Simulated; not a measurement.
## One crystal, many levels of theory: ZrSiO4 (I4_1/a)

Aim: the gap of ZrSiO4 (I4_1/a) at several levels of theory on one structure, with the time that each takes.

Program: an electronic-structure code. Level of theory: density functionals, hybrids and G0W0, plane waves, PAW. Results are calculated unless marked as measured.

Most raw output is cut from this account.

In doubt: masses and optical values from hybrid runs of this build are listed as unsure (steps 7, 8), which bears on the screening that GW takes from such a start.

## Step 1: Starting point

Symmetry: I4_1/a, No. 88, tetragonal system. The conventional cell has a = 4.734 Å, b = 4.734 Å, c = 10.510 Å, α = 90.00°, β = 90.00°, γ = 90.00°. Zr has 8 O at 2.14 to 2.27 Å nearest. Nearest to Si lie 4 O at 1.66 Å. Nearest to O lie 1 Si at 1.66 Å and 2 Zr at 2.14 to 2.27 Å. Farther neighbours and most contacts between anions are not listed.

Geometry: measured cell, ions relaxed with LDA. The runs that relaxed it are not among those shown.

The logs state that the PAW files were generated under PBE.

## Step 2: LDA on the 8×8×8 mesh

Levels along a band path and on the mesh show where this functional puts the band edges.

This step: DFT, LDA, plane waves, PAW; PAW set soft_1.

Contents of input.yaml:

```yaml
crystal:
  lattice:
    - [-2.367, 2.367, 5.255]
    - [2.367, -2.367, 5.255]
    - [2.367, 2.367, -5.255]
  atoms:
    - { symbol: Zr, position: [0.5, 0.5, 0.0] }
    - { symbol: Zr, position: [0.25, 0.75, 0.5] }
    - { symbol: Si, position: [0.0, 0.0, 0.0] }
    - { symbol: Si, position: [0.75, 0.25, 0.5] }
    - { symbol: O, position: [0.2361083214, 0.3372749284, 0.418082144] }
    - { symbol: O, position: [0.0872749284, 0.1691927844, 0.601166607] }
    - { symbol: O, position: [0.9191927844, 0.8180261774, 0.581917856] }
    - { symbol: O, position: [0.5680261774, 0.4861083214, 0.398833393] }
    - { symbol: O, position: [0.5138916786, 0.9127250716, 0.081917856] }
    - { symbol: O, position: [0.6627250716, 0.0808072156, 0.898833393] }
    - { symbol: O, position: [0.8308072156, 0.4319738226, 0.918082144] }
    - { symbol: O, position: [0.1819738226, 0.7638916786, 0.101166607] }
kpoints:
  mp_grid: { grid: [8, 8, 8] }
  band_path:
    path:
      - [[0.0, 0.0, 0.0], [0.0, 0.0, 0.5], [0.25, 0.25, 0.25], [0.0, 0.5, 0.0], [0.0, 0.0, 0.0], [0.5, 0.5, -0.5], [0.30072138, 0.69927862, -0.30072138]]
      - [[-0.30072138, 0.30072138, 0.30072138], [0.0, 0.0, 0.0]]
      - [[0.0, 0.0, 0.5], [-0.10144277, 0.10144277, 0.5]]
      - [[0.5, 0.5, -0.10144277], [0.5, 0.5, -0.5]]
    npoints: 10
hamiltonian:
  xc: lda
  pseudopotentials: { kind: paw, paw: { folder: soft_1 }, xc_functional: pbe }
scf:
  occupations: { method: fermi_dirac, width: 0.02 }
  n_extra_bands: 8
output:
  eigenvalues: true
  write_density: true
  write_potential: true
  elf: true
  volumetric_format: npy
```

On the command line:

```bash
$ dft run input.yaml --threads 3 --pin off --max-ram 92160MiB --backend cuda --events-out ev --progress --plain --runs-dir out --devices 1 --max-vram 13GiB
```

Elapsed: 10 s, on 1 × NVIDIA H100 80GB HBM3 (shared by 6 runs) with 3 threads of AMD EPYC 7R13 (Zen 3), shared host; peak memory 1 GiB; 17 s of CPU time.

This step gave:

| Quantity | Value |
| --- | --- |
| filled bands | 40 |
| gap | 4.203 eV |
| valence top at | Γ |
| conduction bottom at | R |
| least direct gap | 4.299 eV |

Over mesh and path the gap is 4.203 eV, from k = Γ to k = (-0.101, 0.101, 0.500). The least direct gap found is 4.299 eV, at k = Γ. On the 8×8×8 mesh alone the same run gives 4.204 eV, so that mesh misses an edge of LDA: 4.204 − 4.203 = +0.001 eV.

## Step 3: LDA+SOC on the 8×8×8 mesh

This run has two-component orbitals with spin-orbit coupling.

This step: DFT, LDA with spin-orbit coupling, plane waves, PAW; PAW set soft_1.

input.yaml, the sections that differ from step 2:

```yaml
kpoints:
  mp_grid: { grid: [8, 8, 8] }
  band_path:
    path:
      - [0.0, 0.0, 0.0]
      - [0.0, 0.0, 0.5]
      - [0.25, 0.25, 0.25]
      - [0.0, 0.5, 0.0]
      - [0.5, 0.5, -0.5]
      - [0.30072138, 0.69927862, -0.30072138]
      - [-0.30072138, 0.30072138, 0.30072138]
      - [-0.10144277, 0.10144277, 0.5]
    npoints: 1
hamiltonian:
  xc: lda
  pseudopotentials: { kind: paw_fr, paw: { folder: soft_1 }, xc_functional: pbe }
scf:
  occupations: { method: fixed }
  n_extra_bands: 16
magnetization:
  noncollinear: true
  spin_orbit: true
# crystal, output: as in step 2
```

Elapsed: 14 s, on 1 × NVIDIA H100 80GB HBM3 (shared by 6 runs) with 3 threads; peak memory 1.5 GiB; 23 s of CPU time.

This step gave:

```
gap                  : 4.196 eV
valence top at       : Γ
conduction bottom at : R
least direct gap     : 4.294 eV
```

Over mesh and listed points the gap is 4.196 eV, from k = Γ to k = (-0.101, 0.101, 0.500). The least direct gap found is 4.294 eV, at k = Γ. On the 8×8×8 mesh alone the same run gives 4.198 eV, so that mesh misses an edge of LDA+SOC: 4.198 − 4.196 = +0.002 eV. LDA+SOC against LDA: 4.196 − 4.203 = −0.007 eV, with the same mesh, set of files (read in its fully relativistic form for the spin-orbit run) and cutoff, and both edges at the same k points. The spin-orbit run sees mesh and listed points alone, so its gap is an upper bound: the coupling can move an edge off these points, and the change over the zone, its sign included where it is small, is not known.

## Step 4: HSE06 on the 4×4×4 mesh

HSE06 mixes in a quarter of exact exchange at short range.

This step: DFT, HSE06, plane waves, PAW; PAW set soft_1.

input.yaml, as its differences from that of step 3:

```diff
@@ -19,3 +19,3 @@
 kpoints:
-  mp_grid: { grid: [8, 8, 8] }
+  mp_grid: { grid: [4, 4, 4] }
   band_path:
@@ -32,10 +32,7 @@
 hamiltonian:
-  xc: lda
-  pseudopotentials: { kind: paw_fr, paw: { folder: soft_1 }, xc_functional: pbe }
+  xc: hse06
+  pseudopotentials: { kind: paw, paw: { folder: soft_1 } }
 scf:
   occupations: { method: fixed }
-  n_extra_bands: 16
-magnetization:
-  noncollinear: true
-  spin_orbit: true
+  n_extra_bands: 8
 output:
```

Elapsed: 44 s, on 1 × NVIDIA H100 80GB HBM3 (shared by 6 runs) with 3 threads; peak memory 1.6 GiB.

Numbers from this step:

| Quantity | Value |
| --- | --- |
| gap | 6.054 eV |
| valence top at | Γ |
| conduction bottom at | R |
| least direct gap | 6.160 eV |
| exact-exchange fraction | 0.25 |

Over mesh and listed points the gap is 6.054 eV, from k = Γ to k = (-0.101, 0.101, 0.500). The least direct gap found is 6.160 eV, at k = Γ. On the 4×4×4 mesh alone the same run gives 6.081 eV, so that mesh misses an edge of HSE06: 6.081 − 6.054 = +0.027 eV. HSE06 against LDA: 6.054 − 4.203 = +1.851 eV. The runs also differ in mesh (8×8×8 and 4×4×4), so how much of this comes from the functional alone is not known.

## Step 5: PBE0 on the 4×4×4 mesh

PBE0 mixes in a quarter of exact exchange at all distances.

This step: DFT, PBE0, plane waves, PAW; PAW set soft_1.

input.yaml, as its differences from that of step 4:

```diff
@@ -32,3 +32,3 @@
 hamiltonian:
-  xc: hse06
+  xc: pbe0
   pseudopotentials: { kind: paw, paw: { folder: soft_1 } }
```

The job ended after 49 s (1 × NVIDIA H100 80GB HBM3 (shared by 6 runs) with 3 threads; peak memory 1.7 GiB).

This step gave:

```
gap                     : 6.828 eV
valence top at          : Γ
conduction bottom at    : R
least direct gap        : 6.936 eV
exact-exchange fraction : 0.25
```

Over mesh and listed points the gap is 6.828 eV, from k = Γ to k = (-0.101, 0.101, 0.500). The least direct gap found is 6.936 eV, at k = Γ. On the 4×4×4 mesh alone the same run gives 6.855 eV, so that mesh misses an edge of PBE0: 6.855 − 6.828 = +0.027 eV. PBE0 against HSE06: 6.828 − 6.054 = +0.774 eV, with the same mesh, files and cutoff, and both edges at the same k points.

## Step 6: G0W0@LDA, 4×4×4 mesh, 645 empty bands, screening to 180 eV, PAW set soft_1 files

G0W0 replaces the xc potential by a self-energy built once from the orbitals of the start. Levels are corrected in the window of bands that the input names, at points of the mesh.

This step: G0W0 on LDA, plane waves, PAW; PAW set soft_1.

input.yaml, as its differences from that of step 5:

```diff
@@ -20,24 +20,12 @@
   mp_grid: { grid: [4, 4, 4] }
-  band_path:
-    path:
-      - [0.0, 0.0, 0.0]
-      - [0.0, 0.0, 0.5]
-      - [0.25, 0.25, 0.25]
-      - [0.0, 0.5, 0.0]
-      - [0.5, 0.5, -0.5]
-      - [0.30072138, 0.69927862, -0.30072138]
-      - [-0.30072138, 0.30072138, 0.30072138]
-      - [-0.10144277, 0.10144277, 0.5]
-    npoints: 1
 hamiltonian:
-  xc: pbe0
-  pseudopotentials: { kind: paw, paw: { folder: soft_1 } }
+  xc: lda
+  pseudopotentials: { kind: paw, paw: { folder: soft_1 }, xc_functional: pbe }
 scf:
   occupations: { method: fixed }
-  n_extra_bands: 8
-output:
-  eigenvalues: true
-  write_density: true
-  write_potential: true
-  elf: true
-  volumetric_format: npy
+gw:
+  n_empty_bands: 645
+  ecut_chi: 180.0
+  qp_bands: [v4, c4]
+  qp_kpoints: band_edges
+  screening: { model: contour_deformation }
```

Elapsed: 68 s, on 1 × NVIDIA H100 80GB HBM3 (shared by 6 runs) with 3 threads; peak memory 2.4 GiB; 2.1 min of CPU time.

Numbers from this step:

| Item | Value |
| --- | --- |
| bands summed | 685 |
| RPA ε∞ on this mesh (eigenvalues) | 4.391, 4.454, 4.454 |
| plane waves in the screening matrix | 631 |
| G0W0 gap over the corrected points | 6.351 eV |
| k of the valence top | 0, 0, 0 |
| k of the conduction bottom | 0, 0.25, -0.5 |
| starting gap on the mesh | 4.231 eV |
| Z at the valence top | 0.7664 |
| Z at the conduction bottom | 0.8022 |
| least direct G0W0 gap over the corrected points | 6.445 eV |

Over all 14 irreducible mesh points the G0W0 gap is 6.351 eV, from k = Γ to k = (0.000, 0.250, -0.500). The LDA gap of this run on the mesh is 4.231 eV. The two states that bound the G0W0 gap lie that far apart at the start, so the correction of the gap is 6.351 − 4.231 = +2.120 eV.

## Step 7: G0W0@HSE06, 4×4×4 mesh, 645 empty bands, screening to 180 eV, PAW set soft_1 files

This step: G0W0 on HSE06, plane waves, PAW; PAW set soft_1.

input.yaml, as its differences from that of step 6:

```diff
@@ -21,4 +21,4 @@
 hamiltonian:
-  xc: lda
-  pseudopotentials: { kind: paw, paw: { folder: soft_1 }, xc_functional: pbe }
+  xc: hse06
+  pseudopotentials: { kind: paw, paw: { folder: soft_1 } }
 scf:
```

The job ended after 3.6 min (1 × NVIDIA H100 80GB HBM3 (shared by 6 runs) with 3 threads; peak memory 3.1 GiB).

Numbers from this step:

```
bands summed                                    : 685
RPA ε∞ on this mesh (eigenvalues)               : 3.515, 3.548, 3.548
plane waves in the screening matrix             : 631
G0W0 gap over the corrected points              : 6.947 eV
k of the valence top                            : 0, 0, 0
k of the conduction bottom                      : 0, 0.25, -0.5
starting gap on the mesh                        : 6.081 eV
Z at the valence top                            : 0.8017
Z at the conduction bottom                      : 0.8334
least direct G0W0 gap over the corrected points : 7.042 eV
```

Over all 14 irreducible mesh points the G0W0 gap is 6.947 eV, from k = Γ to k = (0.000, 0.250, -0.500). The HSE06 gap of this run on the mesh is 6.081 eV. The two states that bound the G0W0 gap lie that far apart at the start, so the correction of the gap is 6.947 − 6.081 = +0.866 eV. G0W0@HSE06 against G0W0@LDA with 685 bands: 6.947 − 6.351 = +0.596 eV, with the same mesh, files and cutoffs, and both edges at the same k points.

## Step 8: G0W0@PBE0, 4×4×4 mesh, 645 empty bands, screening to 180 eV, PAW set soft_1 files

This step: G0W0 on PBE0, plane waves, PAW; PAW set soft_1.

input.yaml, as its differences from that of step 7:

```diff
@@ -21,3 +21,3 @@
 hamiltonian:
-  xc: hse06
+  xc: pbe0
   pseudopotentials: { kind: paw, paw: { folder: soft_1 } }
```

The job ended after 4 min (1 × NVIDIA H100 80GB HBM3 (shared by 6 runs) with 3 threads; peak memory 3.1 GiB).

This step gave:

* bands summed: 685
* RPA ε∞ on this mesh (eigenvalues): 3.361, 3.392, 3.392
* plane waves in the screening matrix: 631
* G0W0 gap over the corrected points: 7.181 eV
* k of the valence top: 0, 0, 0
* k of the conduction bottom: 0, 0.25, -0.5
* starting gap on the mesh: 6.855 eV
* Z at the valence top: 0.8109
* Z at the conduction bottom: 0.8422
* least direct G0W0 gap over the corrected points: 7.280 eV

Over all 14 irreducible mesh points the G0W0 gap is 7.181 eV, from k = Γ to k = (0.000, 0.250, -0.500). The PBE0 gap of this run on the mesh is 6.855 eV. The two states that bound the G0W0 gap lie that far apart at the start, so the correction of the gap is 7.181 − 6.855 = +0.326 eV. G0W0@PBE0 against G0W0@HSE06 with 685 bands: 7.181 − 6.947 = +0.234 eV, with the same mesh, files and cutoffs, and both edges at the same k points.

## Step 9: Gap and time by level

Each gap is the least one over the points named; times are wall times on shared hosts, not benchmarks. A G0W0 time includes the run's own self-consistent start. Runs with listed points see these and the mesh alone, so an edge that moves elsewhere is missed. Rows marked * are further runs, not shown as steps, whose inputs differ from the G0W0 step on the same start in the columns given; solver thresholds can differ too.

| level | mesh | files, cutoff | bands summed, screening | points | gap (eV) | valence top | conduction bottom | least direct gap (eV) | time |
| --- | --- | --- | --- | --- | --- | --- | --- | --- | --- |
| LDA | 8×8×8 | soft_1 PAW, 420 eV | - | mesh and path | 4.203 | Γ | (-0.101, 0.101, 0.500) | 4.299 | 10 s |
| LDA+SOC | 8×8×8 | soft_1 PAW, 420 eV | - | mesh and listed points | 4.196 | Γ | (-0.101, 0.101, 0.500) | 4.294 | 14 s |
| HSE06 | 4×4×4 | soft_1 PAW, 420 eV | - | mesh and listed points | 6.054 | Γ | (-0.101, 0.101, 0.500) | 6.160 | 44 s |
| PBE0 | 4×4×4 | soft_1 PAW, 420 eV | - | mesh and listed points | 6.828 | Γ | (-0.101, 0.101, 0.500) | 6.936 | 49 s |
| G0W0@LDA* | 4×4×4 | soft_1 PAW, 420 eV | 146, 54 eV | all 14 irreducible mesh points | 6.399 | Γ | (0.000, 0.250, -0.500) | 6.507 | 31 s |
| G0W0@LDA* | 4×4×4 | soft_1 PAW, 420 eV | 340, 108 eV | all 14 irreducible mesh points | 6.259 | Γ | (0.000, 0.250, -0.500) | 6.357 | 36 s |
| G0W0@LDA | 4×4×4 | soft_1 PAW, 420 eV | 685, 180 eV | all 14 irreducible mesh points | 6.351 | Γ | (0.000, 0.250, -0.500) | 6.445 | 68 s |
| G0W0@HSE06 | 4×4×4 | soft_1 PAW, 420 eV | 685, 180 eV | all 14 irreducible mesh points | 6.947 | Γ | (0.000, 0.250, -0.500) | 7.042 | 3.6 min |
| G0W0@PBE0 | 4×4×4 | soft_1 PAW, 420 eV | 685, 180 eV | all 14 irreducible mesh points | 7.181 | Γ | (0.000, 0.250, -0.500) | 7.280 | 4 min |

## Step 10: Outcome

```json
{"LDA, over mesh and path": "4.203 eV", "LDA+SOC, over mesh and listed points": "4.196 eV", "HSE06, over mesh and listed points": "6.054 eV", "PBE0, over mesh and listed points": "6.828 eV", "G0W0@LDA (685 bands, 4×4×4), over all 14 irreducible mesh points": "6.351 eV", "G0W0@HSE06, over all 14 irreducible mesh points": "6.947 eV", "G0W0@PBE0, over all 14 irreducible mesh points": "7.181 eV", "known limits": "finite bands, screening cutoff and k mesh; no spin-orbit coupling in G0W0"}
```

What this shows: The rows run from 4.196 eV (LDA+SOC) to 7.181 eV (G0W0@PBE0). They differ in mesh, bands and screening cutoff of G0W0 and the points over which the gap was sought as well as in level, so only pairs that share these are like for like. LDA+SOC against LDA: 4.196 − 4.203 = −0.007 eV, with the same mesh, set of files (read in its fully relativistic form for the spin-orbit run) and cutoff, and both edges at the same k points. The spin-orbit run sees mesh and listed points alone, so its gap is an upper bound: the coupling can move an edge off these points, and the change over the zone, its sign included where it is small, is not known. PBE0 against HSE06: 6.828 − 6.054 = +0.774 eV, with the same mesh, files and cutoff, and both edges at the same k points. G0W0@HSE06 against G0W0@LDA with 685 bands: 6.947 − 6.351 = +0.596 eV, with the same mesh, files and cutoffs, and both edges at the same k points. G0W0@PBE0 against G0W0@HSE06 with 685 bands: 7.181 − 6.947 = +0.234 eV, with the same mesh, files and cutoffs, and both edges at the same k points. G0W0@LDA (685 bands, 4×4×4) moves the gap of its own start on the mesh by 6.351 − 4.231 = +2.120 eV, between the same two levels. Over mesh and path, LDA puts the conduction bottom at k = (-0.101, 0.101, 0.500), where no G0W0 correction was computed. The G0W0 gap over the whole zone is therefore not known from this run; at its settings it can only be equal to or under the 6.351 eV found, and no correction is carried over from another point. For the start itself the gap is 4.203 eV over mesh and path and 4.231 eV on the mesh of the G0W0 run, in runs that differ in mesh (8×8×8 and 4×4×4). G0W0@HSE06 moves the gap of its own start on the mesh by 6.947 − 6.081 = +0.866 eV, between the same two levels. Over mesh and listed points, HSE06 puts the conduction bottom at k = (-0.101, 0.101, 0.500), where no G0W0 correction was computed. The G0W0 gap over the whole zone is therefore not known from this run; at its settings it can only be equal to or under the 6.947 eV found, and no correction is carried over from another point. For the start itself the gap is 6.054 eV over mesh and listed points and 6.081 eV on the mesh of the G0W0 run. G0W0@PBE0 moves the gap of its own start on the mesh by 7.181 − 6.855 = +0.326 eV, between the same two levels. Over mesh and listed points, PBE0 puts the conduction bottom at k = (-0.101, 0.101, 0.500), where no G0W0 correction was computed. The G0W0 gap over the whole zone is therefore not known from this run; at its settings it can only be equal to or under the 7.181 eV found, and no correction is carried over from another point. For the start itself the gap is 6.828 eV over mesh and listed points and 6.855 eV on the mesh of the G0W0 run. What spin-orbit coupling does to the G0W0 levels was not computed, so no sum with the G0W0 gap is formed. For G0W0@LDA: from 146 bands and 54 eV to 685 bands and 180 eV the gap moves by 6.351 − 6.399 = −0.048 eV (rung by rung 6.399, 6.259, 6.351 eV); bands and screening cutoff rise together, so their parts are not told apart. The gap turns back along the series (6.399, 6.259, 6.351 eV), so no line is drawn and the limit is not known. The other G0W0 rows are shown at one basis each (685 bands), so their distance from the limit is not known here. The G0W0 runs are scalar-relativistic. No pair of G0W0 runs that differ in the mesh alone is shown (4×4×4 is a supercell whose nearest images lie 19 Å apart), so the error from the mesh is not known here. G0W0@LDA runs of this series with other atomic data on the same mesh, not shown as steps, give 6.444 eV (hard PAW, 930 eV, 997 bands, screening to 234 eV); where bands and cutoffs differ too, the part of the files is not isolated.

[Paths, hosts, dates, memory and timing lines, banners, echoed tables and standing remarks are left out of the program output.]

[Logs are printed without paths, hosts, clocks, repeated set-up lines and the standing remarks that a program may print on its own settings, such as how far it seeks lower states.]

[Runs of the session that timed out or met a known fault of the program may be left out.]

[Cells called generated may have been cut or substituted from an entry of the Crystallography Open Database or the Materials Project.]

[Hosts, paths, dates, database ids (printed as entryN), source tags and the programs' standing remarks are cut or masked in the printed files.]

[Where an RPA ε∞ is given, it is that of the G0W0 mesh and is not shown converged in it. Names of k-points follow the symmetry that the program found, which can be lower than the space group named. Band edges on a path are those of the sampled points; other points can move an edge, and change direct to indirect where valleys lie close.]

[Hybrid gaps are those of their k-mesh and are not shown converged in it.]
